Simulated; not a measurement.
# ZrB2 (P6/mmm): phonons up a ladder of methods, part 2 of 3

Wanted: the same phonon run on ZrB2 (P6/mmm) at several levels of theory.

DFT PBEsol, scalar-relativistic, plane waves, PAW; PAW set soft_1 (the session's first sound run).

So far. Step 3 (Tight relaxation): The forces vanish by symmetry and the pressure is 0.002 GPa, within the tolerances set. The cell now holds 10.08 Å³/atom.

### 4. Phonons at this level, cutoff 420 eV, level PBEsol, PAW; PAW set soft 1

Phonons at the base level, against which the other rungs are read.

input.yaml reads:

```yaml
crystal:
  lattice:
    - [3.1547390766, 0.0, 0.0]
    - [-1.5773695383, 2.7320841826, 0.0]
    - [0.0, 0.0, 3.5074356354]
  atoms:
    - { symbol: Zr, position: [0.0, 0.0, 0.0] }
    - { symbol: B, position: [0.3333333333, 0.6666666667, 0.5] }
    - { symbol: B, position: [0.6666666667, 0.3333333333, 0.5] }
kpoints:
  mp_grid: { grid: [15, 15, 12] }
hamiltonian:
  xc: pbesol
  pseudopotentials: { kind: paw, paw: { folder: soft_1 }, xc_functional: pbe }
scf:
  occupations: { method: methfessel_paxton, width: 0.2 }
output:
  eigenvalues: true
phonons:
  method: dfpt
```

The run is started by

```bash
> dft run input.yaml --threads 4 --pin off --max-ram 16384MiB --backend cpu --events-out ev --progress --plain --runs-dir out
```

Numbers of over 12 decimals in the logs are rounded to 6 here.

Log:

```text
zone centre: on kpoints.mp_grid the ground state, and the responses unless they are solved on pairs of k-points, stand on 448 of the mesh's 2700 k-points, reduced under 4 symmetry operations, with k and −k counted as one. Each operation leaves every solved displacement unchanged or reverses it
[...]
Crystal: 3 atoms, lattice volume = 30.231 Å³
Basis set: ecut = 420 eV, 563 PW (Γ), exchange–correlation on 48×48×48 points (8 copies of the dense FFT grid, shifted against one another)
Bands: 13, of which v1, the nominal top of the filled ones, is band 9 counted from 1 (8 counted from 0)
Symmetry: 24 space group operations
k-points: 448 of 2700 (irreducible under 4 space group operations, time reversal used)
[...]
SCF iter   1: F=—  HF=-4437.738488 eV  |F-HF|=—  |Δ(HF+E_count)|=         —  Δρ=5.50e-2  dr2=1.67e0  ethr=3.10e-3  ⟨swp⟩=4.9  Hψ=28109  notcnv=0
[...]
SCF iter   8: F=-4437.242805 eV  HF=-4437.242805 eV  |F-HF|=0.00e0  |Δ(HF+E_count)|=  5.46e-12  S|Δr|=    0.00e0  Δρ=2.07e-7  dr2=4.75e-12  ethr=1.00e-12  ⟨swp⟩=4.0  Hψ=27119  notcnv=0
[...]
SCF 1 converged in 8 iterations: F = -4437.242805 eV  dr2 = 4.75e-12
[...]
DFPT response loops at Γ: preconditioner auto → Kerker (q_TF=auto, 2.502 Å⁻¹) (partly filled bands, converged f_vac=0.000); β = 1.00, the filter's whole step (`scf.mixing.beta` (0.50) is not read by the response loops under this deck's `scf.mixing.preconditioner`; to damp them name `kerker` or `kerker_dos`, under which they read `scf.mixing.beta`, and type it under 1.00, their step now; both keys bind the ground state too); Broyden in place of MSR1
SCF converged after 8 iterations
[...]
Free energy (F): -4437.242805 eV
[...]
Internal energy: -4437.243327 eV  (E = F + TS)
E sigma→0 (E₀):  -4437.242936 eV
Entropy (-TS):   0.000522 eV (0.174 meV/atom)
Fermi energy:    15.918406 eV
[...]
--- Band table (eV; the first three rows and the last of 448) ---
  k-point 0: bands = [... 5 lower, 13.2612, 13.2612, 13.2836, 13.6440, 19.4014, 19.4014, 20.2325, 20.2325]
  k-point 1: bands = [... 5 lower, 12.5607, 13.3282, 13.3282, 14.3340, 18.8270, 18.8270, 20.0089, 20.0089]
  k-point 2: bands = [... 5 lower, 11.6505, 13.5267, 13.5267, 15.1700, 17.9646, 17.9646, 19.4189, 19.4189]
  k-point 447: bands = [... 5 lower, 8.9643, 11.2908, 12.3222, 13.3368, 19.4630, 20.7386, 20.9678, 22.0756]
--- Phonons (Γ-DFPT): 4 representative perturbations + reference, on 448 of 2700 k-points (Σ response iterations 12) ---
  k mesh reduced under 4 symmetry operations, with k and −k counted as one. Each operation leaves every solved displacement unchanged or reverses it
  ASR residual: 1.839e-4 → 0.000e0 eV/Å²; symmetrization residual: 3.674e-7 eV/Å²
  ASR residual per site (eV/Å²): 1.84e-4 1.31e-5 1.31e-5
  Γ frequencies (cm⁻¹): 0.00 0.00 0.00 461.80 461.80 480.55 570.95 787.48 787.48
  non-analytic LO–TO correction: not included (Born effective charges unavailable; polar crystals: no LO–TO splitting at Γ)
```

Wall time 19 s (4 threads of Arm Neoverse V1, shared host); peak memory 0.83 GiB.

This step gave:

```
sum-rule residual before enforcement                    : 1.84e-4 eV/Å²
point group                                             : 6/mmm
highest optical mode at the zone centre (no LO-TO term) : 787.5 cm⁻¹
lowest optical zone-centre mode                         : 461.8 cm⁻¹
```

Patterns of degenerate modes are one choice out of their space. The modes at Γ (shares of kinetic energy by element, %):

```
mode  frequency (cm⁻¹)  symmetry  Zr %  B %
   1               0.0  acoustic    81   19
   2               0.0  acoustic    81   19
   3               0.0  acoustic    81   19
   4             461.8       E1u    19   81
   5             461.8       E1u    19   81
   6             480.6       A2u    19   81
   7             571.0       B1g     0  100
   8             787.5       E2g     0  100
   9             787.5       E2g     0  100
```

Displacements in mode 5 (461.8 cm⁻¹), the largest set to 1:
```
Zr1  0.00 -0.24  0.00
B2   0.00  1.00  0.00
B3   0.00  1.00  0.00
```

Displacements in mode 6 (480.6 cm⁻¹), the largest set to 1:
```
Zr1  0.00  0.00 -0.24
B2   0.00  0.00  1.00
B3   0.00  0.00  1.00
```

Acoustic zeros apart, the lowest mode solved is real, 462 cm⁻¹.

### 5. Relaxation at the next level, cutoff 420 eV, level LDA, PAW; PAW set soft 1

LDA is the simplest rung. It overbinds, so a smaller cell is to be expected. The cell is relaxed at this level first, starting from the base cell; the level goes from PBEsol, PAW; PAW set soft_1 to LDA, PAW; PAW set soft_1.

This step: DFT LDA, scalar-relativistic, plane waves, PAW; PAW set soft_1.

input.yaml, the sections that differ from step 4:

```yaml
hamiltonian:
  xc: lda
  pseudopotentials: { kind: paw, paw: { folder: soft_1 }, xc_functional: pbe }
output:
  forces: true
  stress: true
  eigenvalues: true
relax:
  adjacent_minimum: "off"
  f_tol: 0.001
  max_steps: 60
  cell: { stress_tol: 0.01 }
# crystal, kpoints, scf: as in step 4
# phonons: removed
```

Log:

```text
[...]
Crystal: 3 atoms, lattice volume = 30.231 Å³
Basis set: ecut = 420 eV, 563 PW (Γ)
Bands: 13, of which v1, the nominal top of the filled ones, is band 9 counted from 1 (8 counted from 0)
Symmetry: 24 space group operations
[...]
k-points: 189 of 2700
[...]
k-point 188: bands = [... 5 lower, 7.3065, 11.1671, 13.4431, 13.4431, 20.3477, 22.4798, 22.4798, 22.9356]
--- Relaxed structure (6 steps of the walk, 6 accepted, 2 SCFs on fresh bases) ---
[...]
cell:  # Å, volume = 29.6581 Å³
    - [3.132692, 0, 0]
    - [-1.566346, 2.712991, 0]
    - [0, 0, 3.489609]
  atoms:
    - { symbol: Zr, position: [0, 0, 0] }
    - { symbol: B, position: [0.333333, 0.666667, 0.500000] }
    - { symbol: B, position: [0.666667, 0.333333, 0.500000] }
[key lines of the parts left out:]
SCF converged after 4 iterations
Free energy (F): -4380.294417 eV
Fermi energy:    16.070542 eV
P = ⅓ Tr σ = -0.0000 GPa (-0.000 kbar)
```

Run time: 9.3 s. Hardware: 4 threads; peak memory 0.38 GiB.

Step by step:

```
step  energy less that of the first step (eV)  largest force component (eV/Å)  pressure (GPa)  volume (Å³)
   1                                   0.0000                          0.0000           -4.84        30.23
   2                                  -0.0072                          0.0000            1.82        29.45
   3                                  -0.0092                          0.0000            0.05        29.66
   4                                  -0.0093                          0.0000           -0.04        29.66
   5                                  -0.0093                          0.0000            0.00        29.66
  6*                                  -0.0089                          0.0000           -0.02        29.66
   7                                  -0.0089                          0.0000            0.00        29.66
  8*                                  -0.0089                          0.0000            0.00        29.66
```

Relaxation steps marked * repeat the geometry before them on a plane-wave basis chosen anew for their cell, so energy and pressure can jump there.

The run keeps the 24 symmetry operations that it works with, so distortions that break them were not tested.

```
conventional cell, symmetrised  before  after  change
                         a (Å)   3.155  3.133  -0.7 %
                         b (Å)   3.155  3.133  -0.7 %
                         c (Å)   3.507  3.490  -0.5 %
              volume (Å³/atom)   10.08   9.89  -1.9 %
```

Final coordinates:

```xyz
3
Lattice="3.1327 0.0000 0.0000 -1.5663 2.7130 0.0000 0.0000 0.0000 3.4896" Properties=species:S:1:pos:R:3 pbc="T T T"
Zr    0.0000    0.0000    0.0000
B     0.0000    1.8087    1.7448
B     1.5663    0.9043    1.7448
```

Numbers from this step:

| Quantity | Value |
| --- | --- |
| pressure | -8.29e-6 GPa |
| volume per atom | 9.886 Å³ |

The volume is 9.89 Å³/atom, -1.9 % against the base level.

The cell shrank by 1.9 % in volume.

### 6. Phonons at this level, cutoff 420 eV, level LDA, PAW; PAW set soft 1

Phonons at this level's own cell.

input.yaml, the sections that differ from step 5:

```yaml
crystal:
  lattice:
    - [3.1326920321, 0.0, 0.0]
    - [-1.5663460161, 2.7129908821, 0.0]
    - [0.0, 0.0, 3.4896093692]
  atoms:
    - { symbol: Zr, position: [0.0, 0.0, 0.0] }
    - { symbol: B, position: [0.3333333333, 0.6666666667, 0.5] }
    - { symbol: B, position: [0.6666666667, 0.3333333333, 0.5] }
output:
  eigenvalues: true
phonons:
  method: dfpt
# kpoints, hamiltonian, scf: as in step 5
# relax: removed
```

Log:

```text
[...]
Crystal: 3 atoms, lattice volume = 29.658 Å³
Basis set: ecut = 420 eV, 563 PW (Γ), exchange–correlation on 48×48×48 points (8 copies of the dense FFT grid, shifted against one another)
Bands: 13, of which v1, the nominal top of the filled ones, is band 9 counted from 1 (8 counted from 0)
Symmetry: 24 space group operations
k-points: 448 of 2700 (irreducible under 4 space group operations, time reversal used)
[...]
k-point 2: bands = [... 5 lower, 11.8107, 13.6539, 13.6539, 15.3127, 18.1737, 18.1737, 19.5995, 19.5995]
  k-point 447: bands = [... 5 lower, 9.1234, 11.4311, 12.5102, 13.4941, 19.6550, 21.0627, 21.2345, 22.3175]
[...]
ASR residual: 5.507e-5 → 0.000e0 eV/Å²; symmetrization residual: 2.549e-7 eV/Å²
  ASR residual per site (eV/Å²): 5.51e-5 1.10e-5 1.10e-5
  Γ frequencies (cm⁻¹): 0.00 0.00 0.00 467.69 467.69 487.94 583.74 796.59 796.59
[...]
[key lines of the parts left out:]
SCF converged after 8 iterations
Free energy (F): -4380.294418 eV
Fermi energy:    16.070542 eV
```

Wall time 18 s (4 threads); peak memory 0.81 GiB; 67 s of CPU time.

The highest optical mode at the zone centre (no LO-TO term) is 796.6 cm⁻¹, +9.1 cm⁻¹ against the base run, at a volume -1.9 % from the base. Acoustic zeros apart, the lowest mode solved is real, 468 cm⁻¹.

### 7. Relaxation at the next level, cutoff 420 eV, level PBE, PAW; PAW set soft 1

PBE is the common GGA; it tends to give cells a little large. The cell is relaxed at this level first, starting from the base cell; the level goes from PBEsol, PAW; PAW set soft_1 to PBE, PAW; PAW set soft_1.

This step: DFT PBE, scalar-relativistic, plane waves, PAW; PAW set soft_1.

input.yaml reads:

```yaml
crystal:
  lattice:
    - [3.1547390766, 0.0, 0.0]
    - [-1.5773695383, 2.7320841826, 0.0]
    - [0.0, 0.0, 3.5074356354]
  atoms:
    - { symbol: Zr, position: [0.0, 0.0, 0.0] }
    - { symbol: B, position: [0.3333333333, 0.6666666667, 0.5] }
    - { symbol: B, position: [0.6666666667, 0.3333333333, 0.5] }
kpoints:
  mp_grid: { grid: [15, 15, 12] }
hamiltonian:
  xc: pbe
  pseudopotentials: { kind: paw, paw: { folder: soft_1 } }
scf:
  occupations: { method: methfessel_paxton, width: 0.2 }
output:
  forces: true
  stress: true
  eigenvalues: true
relax:
  adjacent_minimum: "off"
  f_tol: 0.001
  max_steps: 60
  cell: { stress_tol: 0.01 }
```

Log:

```text
[...]
Crystal: 3 atoms, lattice volume = 30.231 Å³
Basis set: ecut = 420 eV, 563 PW (Γ), exchange–correlation on 48×48×48 points (8 copies of the dense FFT grid, shifted against one another)
Bands: 13, of which v1, the nominal top of the filled ones, is band 9 counted from 1 (8 counted from 0)
Symmetry: 24 space group operations
[...]
k-points: 189 of 2700
[...]
k-point 188: bands = [... 5 lower, 6.9748, 10.7705, 13.0341, 13.0341, 19.7501, 21.6788, 21.6788, 22.2279]
--- Relaxed structure (6 steps of the walk, 6 accepted, 2 SCFs on fresh bases) ---
[...]
cell:  # Å, volume = 30.8501 Å³
    - [3.170922, 0, 0]
    - [-1.585461, 2.746099, 0]
    - [0, 0, 3.542863]
  atoms:
    - { symbol: Zr, position: [0, 0, 0] }
    - { symbol: B, position: [0.333333, 0.666667, 0.5] }
    - { symbol: B, position: [0.666667, 0.333333, 0.5] }
[key lines of the parts left out:]
SCF converged after 7 iterations
Free energy (F): -4498.746792 eV
Fermi energy:    15.693878 eV
P = ⅓ Tr σ = -0.0003 GPa (-0.003 kbar)
```

Wall time 10 s (4 threads); peak memory 0.39 GiB.

The steps of the relaxation:

```
step  energy less that of the first step (eV)  largest force component (eV/Å)  pressure (GPa)  volume (Å³)
   1                                   0.0000                          0.0000            4.97        30.23
   2                                  -0.0051                          0.0000           -2.07        31.14
   3                                  -0.0092                          0.0000           -0.37        30.89
   4                                  -0.0094                          0.0000            0.02        30.84
   5                                  -0.0094                          0.0000            0.00        30.85
  6*                                  -0.0098                          0.0000            0.02        30.85
   7                                  -0.0098                          0.0000            0.00        30.85
  8*                                  -0.0098                          0.0000            0.00        30.85
```

Relaxation steps marked * repeat the geometry before them on a plane-wave basis chosen anew for their cell, so energy and pressure can jump there.

Forces are held to the 24 operations that the run works with; a distortion that breaks them can't arise in this run.

```
conventional cell, symmetrised  before  after  change
                         a (Å)   3.155  3.171  +0.5 %
                         b (Å)   3.155  3.171  +0.5 %
                         c (Å)   3.507  3.543  +1.0 %
              volume (Å³/atom)   10.08  10.28  +2.0 %
```

The relaxed structure:

```xyz
3
Lattice="3.1709 0.0000 0.0000 -1.5855 2.7461 0.0000 0.0000 0.0000 3.5429" Properties=species:S:1:pos:R:3 pbc="T T T"
Zr    0.0000    0.0000    0.0000
B     0.0000    1.8307    1.7714
B     1.5855    0.9154    1.7714
```

The volume is 10.28 Å³/atom, +2.0 % against the base level.

### 8. Phonons at this level, cutoff 420 eV, level PBE, PAW; PAW set soft 1

Phonons at this level's own cell.

input.yaml, the sections that differ from step 7:

```yaml
crystal:
  lattice:
    - [3.1709222583, 0.0, 0.0]
    - [-1.5854611292, 2.7460992292, 0.0]
    - [0.0, 0.0, 3.5428634952]
  atoms:
    - { symbol: Zr, position: [0.0, 0.0, 0.0] }
    - { symbol: B, position: [0.3333333333, 0.6666666667, 0.5] }
    - { symbol: B, position: [0.6666666667, 0.3333333333, 0.5] }
output:
  eigenvalues: true
phonons:
  method: dfpt
# kpoints, hamiltonian, scf: as in step 7
# relax: removed
```

Log:

```text
[...]
Crystal: 3 atoms, lattice volume = 30.850 Å³
Basis set: ecut = 420 eV, 575 PW (Γ), exchange–correlation on 48×48×48 points (8 copies of the dense FFT grid, shifted against one another)
Bands: 13, of which v1, the nominal top of the filled ones, is band 9 counted from 1 (8 counted from 0)
Symmetry: 24 space group operations
k-points: 448 of 2700 (irreducible under 4 space group operations, time reversal used)
[...]
k-point 2: bands = [... 5 lower, 11.4227, 13.3527, 13.3527, 14.9223, 17.7268, 17.7268, 19.0662, 19.0662]
  k-point 447: bands = [... 5 lower, 8.7860, 11.0813, 12.0936, 13.1390, 19.0962, 20.3674, 20.5982, 21.6408]
[...]
ASR residual: 8.793e-5 → 0.000e0 eV/Å²; symmetrization residual: 7.622e-7 eV/Å²
  ASR residual per site (eV/Å²): 8.79e-5 7.49e-6 7.49e-6
  Γ frequencies (cm⁻¹): 0.00 0.00 0.00 448.87 448.87 466.15 559.61 767.27 767.27
[...]
[key lines of the parts left out:]
SCF converged after 8 iterations
Free energy (F): -4498.746792 eV
Fermi energy:    15.693878 eV
```

Elapsed: 19 s, on 4 threads; peak memory 0.83 GiB.

Patterns of degenerate modes are one choice out of their space. Modes at Γ, with each element's share of the kinetic energy:

```
mode  frequency (cm⁻¹)  symmetry  Zr %  B %
   1               0.0  acoustic    81   19
   2               0.0  acoustic    81   19
   3               0.0  acoustic    81   19
   4             448.9       E1u    19   81
   5             448.9       E1u    19   81
   6             466.1       A2u    19   81
   7             559.6       B1g     0  100
   8             767.3       E2g     0  100
   9             767.3       E2g     0  100
```

The highest optical mode at the zone centre (no LO-TO term) is 767.3 cm⁻¹, -20.2 cm⁻¹ against the base run, at a volume +2.0 % from the base. Acoustic zeros apart, the lowest mode solved is real, 449 cm⁻¹.

### 9. Relaxation at the next level, cutoff 420 eV, level PBE+D3(BJ), PAW; PAW set soft 1

PBE is the common GGA; it tends to give cells a little large. A dispersion correction is added, which pulls weakly bound parts together and so changes the cell and the soft modes. The cell is relaxed at this level first, starting from the base cell; the level goes from PBEsol, PAW; PAW set soft_1 to PBE+D3(BJ), PAW; PAW set soft_1. More than one thing changes, so a shift can't be laid on one alone.

This step: DFT PBE+D3(BJ), scalar-relativistic, plane waves, PAW; PAW set soft_1.

input.yaml reads:

```yaml
crystal:
  lattice:
    - [3.1547390766, 0.0, 0.0]
    - [-1.5773695383, 2.7320841826, 0.0]
    - [0.0, 0.0, 3.5074356354]
  atoms:
    - { symbol: Zr, position: [0.0, 0.0, 0.0] }
    - { symbol: B, position: [0.3333333333, 0.6666666667, 0.5] }
    - { symbol: B, position: [0.6666666667, 0.3333333333, 0.5] }
kpoints:
  mp_grid: { grid: [15, 15, 12] }
hamiltonian:
  xc: pbe
  dispersion: d3bj
  pseudopotentials: { kind: paw, paw: { folder: soft_1 } }
scf:
  occupations: { method: methfessel_paxton, width: 0.2 }
output:
  forces: true
  stress: true
  eigenvalues: true
relax:
  adjacent_minimum: "off"
  f_tol: 0.001
  max_steps: 60
  cell: { stress_tol: 0.01 }
```

Log:

```text
[...]
Crystal: 3 atoms, lattice volume = 30.231 Å³
Basis set: ecut = 420 eV, 563 PW (Γ), exchange–correlation on 48×48×48 points (8 copies of the dense FFT grid, shifted against one another)
Bands: 13, of which v1, the nominal top of the filled ones, is band 9 counted from 1 (8 counted from 0)
Symmetry: 24 space group operations
[...]
k-points: 189 of 2700
[...]
k-point 188: bands = [... 5 lower, 7.2904, 11.1709, 13.4571, 13.4571, 20.3320, 22.3529, 22.3529, 22.8697]
--- Relaxed structure (4 steps of the walk, 4 accepted, 1 SCFs on fresh bases) ---
[...]
cell:  # Å, volume = 30.0591 Å³
    - [3.144476, 0, 0]
    - [-1.572238, 2.723196, 0]
    - [0, 0, 3.510334]
  atoms:
    - { symbol: Zr, position: [0, 0, 0] }
    - { symbol: B, position: [0.333333, 0.666667, 0.5] }
    - { symbol: B, position: [0.666667, 0.333333, 0.5] }
[key lines of the parts left out:]
SCF converged after 5 iterations
Free energy (F): -4499.928643 eV
Fermi energy:    16.120302 eV
P = ⅓ Tr σ = -0.0057 GPa (-0.057 kbar)
```

It took 6 s on 4 threads; peak memory 0.39 GiB; 22 s of CPU time.

Relaxation path:

```
step  energy less that of the first step (eV)  largest force component (eV/Å)  pressure (GPa)  volume (Å³)
   1                                   0.0000                          0.0000           -1.47        30.23
   2                                  -0.0013                          0.0000            0.16        30.04
   3                                  -0.0013                          0.0000           -0.04        30.06
   4                                  -0.0013                          0.0000            0.00        30.06
  5*                                  -0.0012                          0.0000           -0.01        30.06
```

Relaxation steps marked * repeat the geometry before them on a plane-wave basis chosen anew for their cell, so energy and pressure can jump there.

The run keeps the 24 symmetry operations that it works with, so distortions that break them were not tested.

```
conventional cell, symmetrised  before  after  change
                         a (Å)   3.155  3.144  -0.3 %
                         b (Å)   3.155  3.144  -0.3 %
                         c (Å)   3.507  3.510  +0.1 %
              volume (Å³/atom)   10.08  10.02  -0.6 %
```

The relaxed structure:

```cif
data_structure
_symmetry_space_group_name_H-M 'P 1'
_symmetry_Int_Tables_number 1
_cell_length_a 3.1445
_cell_length_b 3.1445
_cell_length_c 3.5103
_cell_angle_alpha 90.000
_cell_angle_beta 90.000
_cell_angle_gamma 120.000
_cell_volume 30.06
loop_
_atom_site_label
_atom_site_type_symbol
_atom_site_fract_x
_atom_site_fract_y
_atom_site_fract_z
_atom_site_occupancy
Zr1 Zr 0.00000 0.00000 0.00000 1
B2 B 0.33333 0.66667 0.50000 1
B3 B 0.66667 0.33333 0.50000 1
```

The volume is 10.02 Å³/atom, -0.6 % against the base level.

The cell shrank by 0.6 % in volume.

(Continued in part 3 of 3.)

[Logs are printed without paths, hosts, clocks, repeated set-up lines and the standing remarks that a program may print on its own settings, such as how far it seeks lower states.]

[Hosts, paths, dates, database ids (printed as entryN), source tags and the programs' standing remarks are cut or masked in the printed files.]
